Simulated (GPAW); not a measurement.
# Cost against accuracy in the optics of TePb, part 2 of 2

Settings are changed, step by step, from a base run on TePb.

GPAW 26.7.0; DFT, PBE, plane-wave PAW (GPAW data sets), scalar-relativistic, RPA, optical limit.

So far, electronic dielectric constant ε∞, mean over x, y and z (by symmetry where fewer were run): step 4 (dielectric function, RPA) 27.0.

### Step 8. Scissors of 1.6 eV

File df.py:

```python
from gpaw.response.df import DielectricFunction

df = DielectricFunction('full.gpw', frequencies={'type': 'nonlinear', 'domega0': 0.03, 'omega2': 8},
                        ecut=50,
                        eta=0.15,
                        nbands=42,
                        eshift=1.6,
                        txt='df.txt')
for direction in ['x']:
    df.get_dielectric_function(xc='RPA', direction=direction, filename=f'df_{direction}.csv')
```

The run is started by

```bash
$ OMP_NUM_THREADS=1 python df.py
```

Numbers of over 12 decimals in the logs are rounded to 6 here.

Output:

```text
Using integrator: PointIntegrator
NonLinearFrequencyDescriptor(from 0.000 to 47.973 eV, 460 points)
Nonperiodic BCs:  [False False False]
Using integrator: PointIntegrator
NonLinearFrequencyDescriptor(from 0.000 to 47.973 eV, 460 points)
Nonperiodic BCs:  [False False False]

Calculating chi0 body with:
    Ground state adapter containing:
    Number of spins: 1
    Number of kpoints: 729
    Number of irreducible kpoints: 35
    Number of completely occupied states: 10
    Number of partially occupied states: 10

    Linear response parametrization:
    q_c: [0.0, 0.0, 0.0]
[...]
Calculating chi0 optical extensions with:
    Ground state adapter containing:
    Number of spins: 1
    Number of kpoints: 729
    Number of irreducible kpoints: 35
    Number of completely occupied states: 10
    Number of partially occupied states: 10

    Linear response parametrization:
    Number of frequency points: 460
    Planewave cutoff: 50.0
    Number of bands: 42
    Number of planewaves: 59
    Broadening (eta): 0.15
Integrating chi0 head and wings.

Symmetries of q_c:
    Direct symmetries (Uq -> q): 48
    Indirect symmetries (TUq -> q): 0
In total 48 allowed symmetries.

35 groups of equivalent kpoints. 95.198903% reduction.

Integral kind: spectral function wings
```

Run time: 8.6 s. Hardware: 1 thread of Arm Neoverse V2, shared host; peak memory 0.3 GiB.

This step gave:

```
electronic dielectric constant ε∞, mean over x, y and z (by symmetry where fewer were run) : 16.00
main peak of Im epsilon, first axis                                                        : 3.508 eV
```

The runs together. The Im ε by photon energy; read off at these points:

```csv
photon energy (eV),base run,scissors of 1.6 eV
0.00,0,0
0.50,1.27,0.168
1.00,5.28,0.382
1.50,23.7,0.731
1.91,64.2,1.29
2.00,58.8,1.49
2.50,32.0,4.51
3.00,11.5,22.2
3.50,7.43,64.8
4.00,3.88,40.0
4.50,3.03,13.4
5.00,1.96,8.48
5.50,2.21,4.50
6.00,2.88,3.33
6.50,2.97,2.19
7.00,3.77,2.30
7.50,3.17,2.93
8.00,2.16,3.25
8.50,1.54,3.71
9.00,1.58,3.46
9.50,1.09,2.15
10.00,1.36,1.64
10.50,1.02,1.72
11.00,1.07,1.20
11.50,0.776,1.49
12.00,0.738,1.16
12.50,0.586,1.22
13.00,0.469,0.804
13.50,0.591,0.733
```

ε∞ goes from 27.0 to 16.0, at about the same cost with the bands' step included (this step alone took 8.6 s, against 8.8 s).

### Step 9. Scissors of 2 eV

df.py, as its differences from that of step 8:

```diff
@@ -6,3 +6,3 @@
                         nbands=42,
-                        eshift=1.6,
+                        eshift=2.0,
                         txt='df.txt')
```

The run is started by

```bash
$ OMP_NUM_THREADS=1 python df.py
```

Output:

```text
Using integrator: PointIntegrator
NonLinearFrequencyDescriptor(from 0.000 to 47.973 eV, 460 points)
Nonperiodic BCs:  [False False False]
Using integrator: PointIntegrator
NonLinearFrequencyDescriptor(from 0.000 to 47.973 eV, 460 points)
Nonperiodic BCs:  [False False False]

Calculating chi0 body with:
    Ground state adapter containing:
    Number of spins: 1
    Number of kpoints: 729
    Number of irreducible kpoints: 35
    Number of completely occupied states: 10
    Number of partially occupied states: 10

    Linear response parametrization:
    q_c: [0.0, 0.0, 0.0]
[...]
Calculating chi0 optical extensions with:
    Ground state adapter containing:
    Number of spins: 1
    Number of kpoints: 729
    Number of irreducible kpoints: 35
    Number of completely occupied states: 10
    Number of partially occupied states: 10

    Linear response parametrization:
    Number of frequency points: 460
    Planewave cutoff: 50.0
    Number of bands: 42
    Number of planewaves: 59
    Broadening (eta): 0.15
Integrating chi0 head and wings.

Symmetries of q_c:
    Direct symmetries (Uq -> q): 48
    Indirect symmetries (TUq -> q): 0
In total 48 allowed symmetries.

35 groups of equivalent kpoints. 95.198903% reduction.

Integral kind: spectral function wings
```

It took 8.7 s on 1 thread; peak memory 0.3 GiB.

Read-outs, printed or worked out from the files:

| Item | Value |
| --- | --- |
| electronic dielectric constant ε∞, mean over x, y and z (by symmetry where fewer were run) | 14.62 |
| main peak of Im epsilon, first axis | 3.909 eV |

The runs together. Im ε against photon energy; read off at these points:

```csv
photon energy (eV),base run,scissors of 2 eV
0.00,0,0
0.50,1.27,0.121
1.00,5.28,0.268
1.50,23.7,0.483
1.91,64.2,0.778
2.00,58.8,0.869
2.50,32.0,1.81
3.00,11.5,5.69
3.50,7.43,24.2
3.89,4.41,64.3
4.00,3.88,59.4
4.50,3.03,32.7
5.00,1.96,11.8
5.50,2.21,7.69
6.00,2.88,4.06
6.50,2.97,3.17
7.00,3.77,2.06
7.50,3.17,2.30
8.00,2.16,2.99
8.50,1.54,3.06
9.00,1.58,3.88
9.50,1.09,3.26
10.00,1.36,2.22
10.50,1.02,1.60
11.00,1.07,1.64
11.50,0.776,1.14
12.00,0.738,1.41
12.50,0.586,1.06
13.00,0.469,1.12
13.50,0.591,0.812
```

ε∞ goes from 27.0 to 14.6, at about the same cost with the bands' step included (this step alone took 8.7 s, against 8.8 s).

### Step 10. The ladder

Times include the step that made the bands; memory is that of the last step alone.

Times are for 1 thread of Arm Neoverse V2, shared host. Results by setting:

```csv
no.,run,"electronic dielectric constant ε∞, mean over x, y and z (by symmetry where fewer were run)",time,memory (GiB)
1,"dielectric function, RPA",26.96,72 s,0.3
2,scissors of 0.4 eV,22.84,72 s,0.3
3,scissors of 0.8 eV,19.91,72 s,0.3
4,scissors of 1.2 eV,17.71,72 s,0.3
5,scissors of 1.6 eV,16.00,72 s,0.3
6,scissors of 2 eV,14.62,72 s,0.3
```

### Step 11. Results

```yaml
electronic_dielectric_constant_eps_infinity_mean_over_x_y_and_z_by_symmetry_where_fewer_were_run_rpa: 27.0
```

**Reading.** ε∞ moves most in “scissors of 2 eV” (-46 %), “scissors of 1.6 eV” (-41 %) and “scissors of 1.2 eV” (-34 %). On the mesh the gap is 0.88 eV and the least direct gap 0.88 eV. Across the runs of step 10 the electronic dielectric constant ε∞, mean over x, y and z (by symmetry where fewer were run) runs from 14.6 (scissors of 2 eV) to 27.0 (dielectric function, RPA). Excitons and phonon-assisted transitions are missing; PBE gaps are as a rule too small, which pulls the onset down and ε∞ up, while the missing spin-orbit coupling works the other way with such heavy atoms. Spin-orbit coupling is left out although heavy atoms are present. In the base run the sum runs over mesh points 0.19 Å⁻¹ apart with no interpolation, so peaks are partly noise of the mesh; over so small a direct gap single mesh points weigh heavily, so ε∞, n and their changes from run to run can be far off.

[Machine, clock and banner lines and Python warnings are left out of the logs.]

[Logs are printed without paths, hosts, clocks, repeated set-up lines and the standing remarks that a program may print on its own settings, such as how far it seeks lower states.]

[Hosts, paths, dates, database ids (printed as entryN), source tags and the programs' standing remarks are cut or masked in the printed files.]
